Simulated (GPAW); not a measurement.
# BaO: accuracy against cost in an optics calculation

Numerical settings are varied one series at a time, to find where the response of BaO stops changing and what that costs.

Program: GPAW 26.7.0. Level of theory: DFT, PBE, plane-wave PAW (GPAW data sets), scalar-relativistic, RPA, optical limit. Results are calculated unless marked as measured.

The database entry behind the starting cell differs from later determinations by our own check (about 0.7 % short), so it need not match the best structure at ambient conditions.

### Step 1. Starting point

Symmetry: Fm-3m, No. 225, cubic system. Conventional cell: a = 5.500 Å, b = 5.500 Å, c = 5.500 Å, α = 90.00°, β = 90.00°, γ = 90.00°. Ba has 6 O at 2.75 Å nearest. O has 6 Ba at 2.75 Å nearest. Farther neighbours and most contacts between anions are not listed.

### Step 2. Ground state

First the ground state: is it a metal or has it a gap?

gs.py

```python
from ase import Atoms
from ase.dft.bandgap import bandgap
from gpaw import GPAW, PW, FermiDirac

atoms = Atoms(['Ba', 'O'],
              cell=[[0.000000000000, 2.750000000000, 2.750000000000],
                    [2.750000000000, 0.000000000000, 2.750000000000],
                    [2.750000000000, 2.750000000000, 0.000000000000]],
              scaled_positions=[[0.000000000000, 0.000000000000, 0.000000000000],
                                [0.500000000000, 0.500000000000, 0.500000000000]],
              pbc=[True, True, True])
atoms.calc = GPAW(mode=PW(500), xc='PBE', kpts={'size': (7, 7, 7), 'gamma': True},
                  occupations=FermiDirac(0.05), maxiter=150, txt='gs.txt')
print('energy (eV)', atoms.get_potential_energy())
print('Fermi level (eV)', atoms.calc.get_fermi_level())
print('valence electrons', atoms.calc.get_number_of_electrons())
print('gap (eV)', bandgap(atoms.calc, output=None)[0])
print('direct gap (eV)', bandgap(atoms.calc, direct=True, output=None)[0])
atoms.calc.write('gs.gpw')
```

On the command line:

```sh
$ OMP_NUM_THREADS=1 python gs.py
```

Numbers of over 12 decimals in the logs are rounded to 6 here.

What it wrote:

```text
__  _  _
 | _ |_)|_||  |
 |__||  | ||/\| - 26.7.0

Versions:
  Python: 3.12.14
  ASE:    3.29.0
  Numpy:  2.5.5
  Scipy:  1.18.1
  Libxc:  7.0.0

Input parameters:
  mode=PW(ecut=500.0),
  kpts=MonkhorstPack(size=(7, 7, 7), gamma=True),
  maxiter=150,
  occupations=Occupations(name='fermi-dirac', width=0.05, fixmagmom=False),
  xc=XC(name='PBE')

Diagonalizing LCAO Hamiltonian
Converting LCAO to pw mode

[...]
|          7 |         6.959 |     2.000 |
|          8 |        11.036 |     0.000 |

Gap: 2.067 eV
Transition (v -> c):
  (s=0, k=15, n=7, [0.43, 0.43, -0.14]) -> (s=0, k=16, n=8, [0.43, 0.43, 0.00])
Direct/indirect transitions are different
Direct gap: 2.231 eV
Transition at: (s=0, k=16, n=7, [0.43, 0.43, 0.00])

--- standard output ---
energy (eV) -11.571045
Fermi level (eV) 8.429434
valence electrons 16.0
gap (eV) 2.067200
direct gap (eV) 2.231310
[key lines of the parts left out:]
Converged in 10 steps
Free energy:     -11.571045
dipole moment: (-33.283636, -33.283636, -33.283636)  # |e|*Ang
```

The job ended after 6.7 s (1 thread of Arm Neoverse V1, shared host; peak memory 0.13 GiB).

There is a gap, 2.07 eV on this mesh (points off the mesh can give less), so no carriers' term is needed.

### Step 3. Bands for the response

The response needs many more empty bands than the density does.

nscf.py

```python
from ase.dft.bandgap import bandgap
from gpaw import GPAW, FermiDirac

calc = GPAW('gs.gpw').fixed_density(kpts={'size': (11, 11, 11), 'gamma': True}, nbands=48, convergence={'bands': 42},
                                    occupations=FermiDirac(0.001), txt='nscf.txt')
print('gap (eV)', bandgap(calc, output=None)[0])
print('direct gap (eV)', bandgap(calc, direct=True, output=None)[0])
print('top band over the Fermi level (eV)', min(calc.get_eigenvalues(kpt=k)[41] for k in range(len(calc.get_ibz_k_points()))) - calc.get_fermi_level())
calc.write('full.gpw', mode='all')
```

On the command line:

```sh
$ OMP_NUM_THREADS=1 python nscf.py
```

What it wrote:

```text
Diagonalizing LCAO Hamiltonian
Converting LCAO to pw mode
convergence criteria:
- Maximum integral of absolute [eigenst]ate change: 4e-08 eV^2 / valence electron
maximum number of iterations: 150

SCF iterations
|iter     |      energy | eigst |  dens |
|iter:   1||             | +3.84 |       |
|iter:   2||             | +2.58 |       |
|iter:   3||             | +1.57 |       |
[...]
|iter:  11||             | -6.11 |       |
|iter:  12||             | -6.84 |       |
|iter:  13||             | -7.41c|       |
SCF steps: 13
  __  _  _
 | _ |_)|_||  |
 |__||  | ||/\| - 26.7.0

Versions:
  Python: 3.12.14
  ASE:    3.29.0
  Numpy:  2.5.5
  Scipy:  1.18.1
  Libxc:  7.0.0

Input parameters:
  mode=PW(ecut=500.0),
  convergence={'bands': 42},
  gpts=array([21, 21, 21]),
  kpts=MonkhorstPack(size=(11, 11, 11), gamma=True),
  maxiter=150,
  nbands=48,
  occupations=Occupations(name='fermi-dirac', width=0.001, fixmagmom=False),
  parallel={},
  xc=XC(name='PBE')

--- standard output ---
gap (eV) 1.979294
direct gap (eV) 2.067425
top band over the Fermi level (eV) 40.659920
```

Run time: 86 s. Hardware: 1 thread; peak memory 0.2 GiB.

### Step 4. Dielectric function, RPA

Local fields let the induced charge screen the field inside the cell, which as a rule lowers ε, most along directions where the density is uneven.

df.py

```python
from gpaw.response.df import DielectricFunction

df = DielectricFunction('full.gpw', frequencies={'type': 'nonlinear', 'domega0': 0.03, 'omega2': 8},
                        ecut=60,
                        eta=0.15,
                        nbands=42,
                        txt='df.txt')
for direction in ['x']:
    df.get_dielectric_function(xc='RPA', direction=direction, filename=f'df_{direction}.csv')
```

On the command line:

```sh
$ OMP_NUM_THREADS=1 python df.py
```

What it wrote:

```text
Using integrator: PointIntegrator
NonLinearFrequencyDescriptor(from 0.000 to 72.254 eV, 509 points)
Nonperiodic BCs:  [False False False]
Using integrator: PointIntegrator
NonLinearFrequencyDescriptor(from 0.000 to 72.254 eV, 509 points)
Nonperiodic BCs:  [False False False]

Calculating chi0 body with:
    Ground state adapter containing:
    Number of spins: 1
    Number of kpoints: 1331
    Number of irreducible kpoints: 56
    Number of completely occupied states: 8
    Number of partially occupied states: 8

    Linear response parametrization:
    q_c: [0.0, 0.0, 0.0]
[...]
Calculating chi0 optical extensions with:
    Ground state adapter containing:
    Number of spins: 1
    Number of kpoints: 1331
    Number of irreducible kpoints: 56
    Number of completely occupied states: 8
    Number of partially occupied states: 8

    Linear response parametrization:
    Number of frequency points: 509
    Planewave cutoff: 60.0
    Number of bands: 42
    Number of planewaves: 59
    Broadening (eta): 0.15
Integrating chi0 head and wings.

Symmetries of q_c:
    Direct symmetries (Uq -> q): 48
    Indirect symmetries (TUq -> q): 0
In total 48 allowed symmetries.

56 groups of equivalent kpoints. 95.792637% reduction.

Integral kind: spectral function wings
```

Run time: 13 s. Hardware: 1 thread; peak memory 0.3 GiB.

Values under the direct gap are tails of Lorentzian lines. Im ε, E ∥ x against photon energy; read off at these points:

| photon energy (eV) | Im ε, E ∥ x |
| --- | --- |
| 0.00 | 0 |
| 0.50 | 0.0131 |
| 1.00 | 0.0298 |
| 1.50 | 0.0600 |
| 2.00 | 0.199 |
| 2.50 | 0.776 |
| 3.00 | 0.860 |
| 3.50 | 0.806 |
| 4.00 | 1.21 |
| 4.50 | 1.61 |
| 5.00 | 1.78 |
| 5.50 | 2.08 |
| 6.00 | 3.01 |
| 6.50 | 4.23 |
| 6.66 | 4.68 |
| 7.00 | 4.11 |
| 7.50 | 5.46 |
| 7.61 | 5.81 |
| 8.00 | 5.33 |
| 8.50 | 4.34 |
| 9.00 | 3.54 |
| 9.50 | 2.93 |
| 10.00 | 2.19 |
| 10.50 | 1.41 |
| 11.00 | 0.991 |
| 11.50 | 0.669 |
| 12.00 | 0.969 |
| 12.50 | 1.26 |
| 13.00 | 1.22 |
| 13.17 | 1.51 |
| 13.50 | 1.22 |
| 14.00 | 1.18 |
| 14.50 | 1.17 |

The most distinct maxima of the Im ε, E ∥ x lie at 6.66, 7.61 and 13.17 eV, the highest at 7.61 eV. 

### Step 5. K-mesh of the sum at mesh points

A plain sum over mesh points converges slowly, because sharp features of the joint density of states are sampled at few places.

Changes to df.py since step 4:

```diff
@@ -5,3 +5,3 @@
                         eta=0.15,
-                        nbands=42,
+                        nbands=30,
                         txt='df.txt')
```

Each run of this series follows a band step on its own mesh, and only the first axis is run.

| k-mesh of the sum at mesh points | electronic dielectric constant ε∞, mean over x, y and z (by symmetry where fewer were run) | against the last (%) | curve against the last (%) | time | memory (GiB) |
| --- | --- | --- | --- | --- | --- |
| 4×4×4 | 4.259 | +4.52 | 29.4 | 13 s | 0.29 |
| 6×6×6 | 4.086 | +0.27 | 15.0 | 21 s | 0.29 |
| 8×8×8 | 4.069 | -0.15 | 11.3 | 35 s | 0.29 |
| 11×11×11 | 4.075 | +0.00 | 0.0 | 98 s | 0.3 |

The curve's departure is the area between Im ε of a run and of the last, over the area under the last, as far as both reach. Times are for 1 thread of Arm Neoverse V1, shared host, the bands' step included.

The Im ε has structure finer than the step of the table below, so its rows give means over 0.5 eV, whole bins alone (the curve runs from 0 to 15.0 eV). Peaks (eV: height): 4×4×4 3.34: 2.08, 4.52: 2.09, 5.77: 5.54, 7.73: 6.71, 8.27: 5.90, 10.81: 2.00, 13.69: 3.09; 8×8×8 6.71: 5.24, 7.61: 6.95, 8.21: 5.36, 12.50: 1.69; 11×11×11 6.66: 4.68, 7.61: 5.82, 13.17: 1.51.

The runs together. Table of Im ε by photon energy; means over each step:

| photon energy (eV) | 4×4×4 | 8×8×8 | 11×11×11 |
| --- | --- | --- | --- |
| 0.5 | 0.0203 | 0.0135 | 0.0132 |
| 1.0 | 0.0522 | 0.0310 | 0.0303 |
| 1.5 | 0.155 | 0.0669 | 0.0626 |
| 2.0 | 1.12 | 0.262 | 0.224 |
| 2.5 | 0.485 | 0.599 | 0.694 |
| 3.0 | 0.590 | 0.800 | 0.823 |
| 3.5 | 1.28 | 1.07 | 0.855 |
| 4.0 | 1.23 | 0.956 | 1.11 |
| 4.5 | 1.71 | 1.46 | 1.47 |
| 5.0 | 1.13 | 1.93 | 1.85 |
| 5.5 | 2.49 | 2.28 | 2.21 |
| 6.0 | 4.69 | 3.05 | 3.12 |
| 6.5 | 3.17 | 4.16 | 4.28 |
| 7.0 | 4.29 | 4.34 | 4.21 |
| 7.5 | 5.61 | 5.50 | 5.29 |
| 8.0 | 5.06 | 4.82 | 5.06 |
| 8.5 | 4.83 | 4.07 | 4.13 |
| 9.0 | 2.98 | 3.43 | 3.55 |
| 9.5 | 2.53 | 3.17 | 2.92 |
| 10.0 | 1.68 | 2.08 | 2.13 |
| 10.5 | 1.10 | 1.41 | 1.37 |
| 11.0 | 1.57 | 0.920 | 0.953 |
| 11.5 | 0.520 | 0.633 | 0.698 |
| 12.0 | 1.27 | 0.969 | 1.00 |
| 12.5 | 0.963 | 1.44 | 1.21 |
| 13.0 | 0.801 | 1.03 | 1.23 |
| 13.5 | 1.94 | 1.38 | 1.24 |
| 14.0 | 1.62 | 1.12 | 1.17 |
| 14.5 | 1.33 | 1.23 | 1.17 |

From 6×6×6 on, the result stays within 1 % of the last run, at 22 % of its time. The curve still moves by 11 % between the last two runs.

### Step 6. Number of bands

Each empty band adds transitions at higher energy and a little to the static response.

Changes to df.py since step 5:

```diff
@@ -5,3 +5,3 @@
                         eta=0.15,
-                        nbands=30,
+                        nbands=11,
                         txt='df.txt')
```

The other runs of the series differ from it in this setting alone.

| number of bands | electronic dielectric constant ε∞, mean over x, y and z (by symmetry where fewer were run) | against the last (%) | time | memory (GiB) |
| --- | --- | --- | --- | --- |
| 11 bands | 3.11 | -23.67 | 90 s | 0.28 |
| 13 bands | 3.753 | -7.89 | 91 s | 0.28 |
| 18 bands | 4.018 | -1.39 | 92 s | 0.29 |
| 28 bands | 4.063 | -0.28 | 94 s | 0.29 |
| 42 bands | 4.075 | +0.00 | 98 s | 0.3 |

Times are for 1 thread of Arm Neoverse V1, shared host, the bands' step included.

The runs together. Table of Im ε by photon energy; read off at these points:

| photon energy (eV) | 11 bands | 18 bands | 42 bands |
| --- | --- | --- | --- |
| 0.00 | 0 | 0 | 0 |
| 0.10 | 0.00232 | 0.00256 | 0.00253 |
| 0.20 | 0.00466 | 0.00514 | 0.00508 |
| 0.30 | 0.00705 | 0.00776 | 0.00767 |
| 0.40 | 0.00951 | 0.0105 | 0.0103 |
| 0.50 | 0.0121 | 0.0133 | 0.0131 |
| 0.60 | 0.0148 | 0.0162 | 0.0160 |
| 0.70 | 0.0176 | 0.0193 | 0.0191 |
| 0.80 | 0.0207 | 0.0226 | 0.0223 |
| 0.90 | 0.0240 | 0.0262 | 0.0259 |
| 1.00 | 0.0277 | 0.0302 | 0.0298 |
| 1.10 | 0.0319 | 0.0346 | 0.0342 |
| 1.20 | 0.0367 | 0.0396 | 0.0391 |
| 1.30 | 0.0422 | 0.0454 | 0.0449 |
| 1.40 | 0.0488 | 0.0523 | 0.0517 |
| 1.50 | 0.0570 | 0.0608 | 0.0600 |
| 1.60 | 0.0675 | 0.0716 | 0.0707 |
| 1.70 | 0.0817 | 0.0861 | 0.0850 |
| 1.80 | 0.102 | 0.107 | 0.106 |
| 1.90 | 0.136 | 0.141 | 0.139 |
| 2.00 | 0.195 | 0.201 | 0.199 |
| 2.10 | 0.295 | 0.302 | 0.298 |
| 2.20 | 0.374 | 0.381 | 0.377 |
| 2.30 | 0.426 | 0.433 | 0.428 |
| 2.40 | 0.581 | 0.590 | 0.583 |
| 2.50 | 0.776 | 0.786 | 0.776 |
| 2.60 | 0.892 | 0.900 | 0.887 |
| 2.62 | 0.899 | 0.906 | 0.893 |
| 2.70 | 0.811 | 0.817 | 0.803 |
| 2.80 | 0.669 | 0.675 | 0.664 |
| 2.90 | 0.720 | 0.726 | 0.716 |
| 3.00 | 0.867 | 0.873 | 0.860 |
| 3.10 | 0.952 | 0.957 | 0.941 |
| 3.20 | 0.944 | 0.947 | 0.930 |
| 3.30 | 0.931 | 0.933 | 0.916 |
| 3.40 | 0.893 | 0.894 | 0.876 |
| 3.50 | 0.822 | 0.823 | 0.806 |
| 3.60 | 0.807 | 0.809 | 0.792 |
| 3.70 | 0.890 | 0.893 | 0.876 |
| 3.80 | 1.09 | 1.09 | 1.07 |
| 3.90 | 1.27 | 1.26 | 1.23 |
| 3.94 | 1.28 | 1.27 | 1.24 |
| 4.00 | 1.24 | 1.23 | 1.21 |
| 4.10 | 1.11 | 1.11 | 1.08 |
| 4.20 | 1.01 | 1.01 | 0.988 |
| 4.30 | 1.07 | 1.07 | 1.05 |
| 4.40 | 1.29 | 1.29 | 1.27 |
| 4.50 | 1.63 | 1.63 | 1.61 |
| 4.60 | 1.78 | 1.77 | 1.75 |
| 4.70 | 1.72 | 1.71 | 1.68 |
| 4.80 | 1.61 | 1.59 | 1.56 |
| 4.90 | 1.65 | 1.64 | 1.62 |
| 5.00 | 1.82 | 1.81 | 1.78 |

From 28 bands on, the result stays within 1 % of the last run, at 96 % of its time.

### Step 7. Local-field cutoff

This series holds local fields. The dielectric matrix grows with this cutoff, and its cost grows faster.

df.py

```python
from gpaw.response.df import DielectricFunction

df = DielectricFunction('full.gpw', frequencies={'type': 'nonlinear', 'domega0': 0.03, 'omega2': 8},
                        ecut=10,
                        eta=0.15,
                        nbands=42,
                        txt='df.txt')
for direction in ['x']:
    df.get_dielectric_function(xc='RPA', direction=direction, filename=f'df_{direction}.csv')
```

The other runs of the series differ from it in this setting alone.

| local-field cutoff | electronic dielectric constant ε∞, mean over x, y and z (by symmetry where fewer were run) | against the last (%) | main peak (eV) | curve against the last (%) | time | memory (GiB) |
| --- | --- | --- | --- | --- | --- | --- |
| 10 eV | 4.484 | +11.07 | 7.60 | 17.5 | 97 s | 0.22 |
| 20 eV | 4.104 | +1.66 | 7.62 | 4.1 | 97 s | 0.23 |
| 40 eV | 4.091 | +1.35 | 7.61 | 5.6 | 97 s | 0.24 |
| 60 eV | 4.075 | +0.93 | 7.63 | 3.6 | 98 s | 0.3 |
| 100 eV | 4.044 | +0.18 | 7.89 | 0.6 | 1.7 min | 0.51 |
| 150 eV | 4.037 | +0.00 | 7.89 | 0.0 | 1.8 min | 0.88 |

Times are for 1 thread of Arm Neoverse V1, shared host, the bands' step included.

The runs together. Im ε against photon energy; read off at these points:

| photon energy (eV) | 10 eV | 60 eV | 150 eV |
| --- | --- | --- | --- |
| 0.00 | 0 | 0 | 0 |
| 0.50 | 0.0145 | 0.0131 | 0.0129 |
| 1.00 | 0.0329 | 0.0298 | 0.0294 |
| 1.50 | 0.0662 | 0.0600 | 0.0593 |
| 2.00 | 0.218 | 0.199 | 0.198 |
| 2.50 | 0.857 | 0.776 | 0.774 |
| 3.00 | 0.949 | 0.860 | 0.857 |
| 3.50 | 0.887 | 0.806 | 0.802 |
| 4.00 | 1.31 | 1.21 | 1.20 |
| 4.50 | 1.79 | 1.61 | 1.56 |
| 5.00 | 1.98 | 1.78 | 1.72 |
| 5.50 | 2.30 | 2.08 | 1.99 |
| 6.00 | 3.33 | 3.01 | 2.82 |
| 6.50 | 4.70 | 4.23 | 3.89 |
| 6.66 | 5.10 | 4.68 | 4.35 |
| 7.00 | 4.53 | 4.11 | 3.85 |
| 7.50 | 5.96 | 5.46 | 5.21 |
| 7.61 | 6.23 | 5.81 | 5.68 |
| 7.91 | 5.97 | 5.72 | 5.84 |
| 8.00 | 5.52 | 5.33 | 5.54 |
| 8.50 | 4.60 | 4.34 | 4.57 |
| 9.00 | 3.86 | 3.54 | 3.67 |
| 9.50 | 3.09 | 2.93 | 3.02 |
| 10.00 | 2.27 | 2.19 | 2.25 |
| 10.50 | 1.43 | 1.41 | 1.44 |
| 11.00 | 1.04 | 0.991 | 1.01 |
| 11.50 | 0.753 | 0.669 | 0.677 |
| 12.00 | 1.08 | 0.969 | 0.965 |
| 12.50 | 1.38 | 1.26 | 1.26 |
| 13.00 | 1.63 | 1.22 | 1.21 |
| 13.50 | 2.13 | 1.22 | 1.22 |
| 14.00 | 2.34 | 1.18 | 1.17 |
| 14.50 | 2.81 | 1.17 | 1.15 |

From 60 eV on, the result stays within 1 % of the last run, at 93 % of its time. The whole curve is within 5 % from 60 eV on. The first run holds no local fields at all, since the cutoff lies under the shortest reciprocal vector.

### Step 8. Summary of results

| Quantity | Value |
| --- | --- |
| k-mesh of the sum at mesh points | 6×6×6 (4.086, 21 s) |
| number of bands | 28 bands (4.063, 94 s) |
| local-field cutoff | 60 eV (4.075, 98 s) |

**Reading.** Settings that hold the static response within 1 %: number of bands: 28 bands; local-field cutoff: 60 eV; k-mesh of the sum at mesh points: 6×6×6. The static response is most sensitive to the number of bands, where the cheapest run is off by 23.7 %. For the whole curve within 5 %: local-field cutoff: 60 eV. Converging each setting alone doesn't prove that they hold together. Convergence concerns the numerics only. Excitons and phonon-assisted transitions are missing; PBE gaps are as a rule too small, which pulls the onset down and ε∞ up. Spin-orbit coupling is left out although heavy atoms are present. The sum runs over mesh points, so small or evenly spaced maxima can still be ripples of the mesh. In this version of GPAW the matrix elements of the optical limit are incomplete, which can lower ε − 1 by up to a tenth where first-row anions or d states rule, and shift it by more in d metals.

[Machine, clock and banner lines and Python warnings are left out of the logs.]

[Logs are printed without paths, hosts, clocks, repeated set-up lines and the standing remarks that a program may print on its own settings, such as how far it seeks lower states.]

[Hosts, paths, dates, database ids (printed as entryN), source tags and the programs' standing remarks are cut or masked in the printed files.]
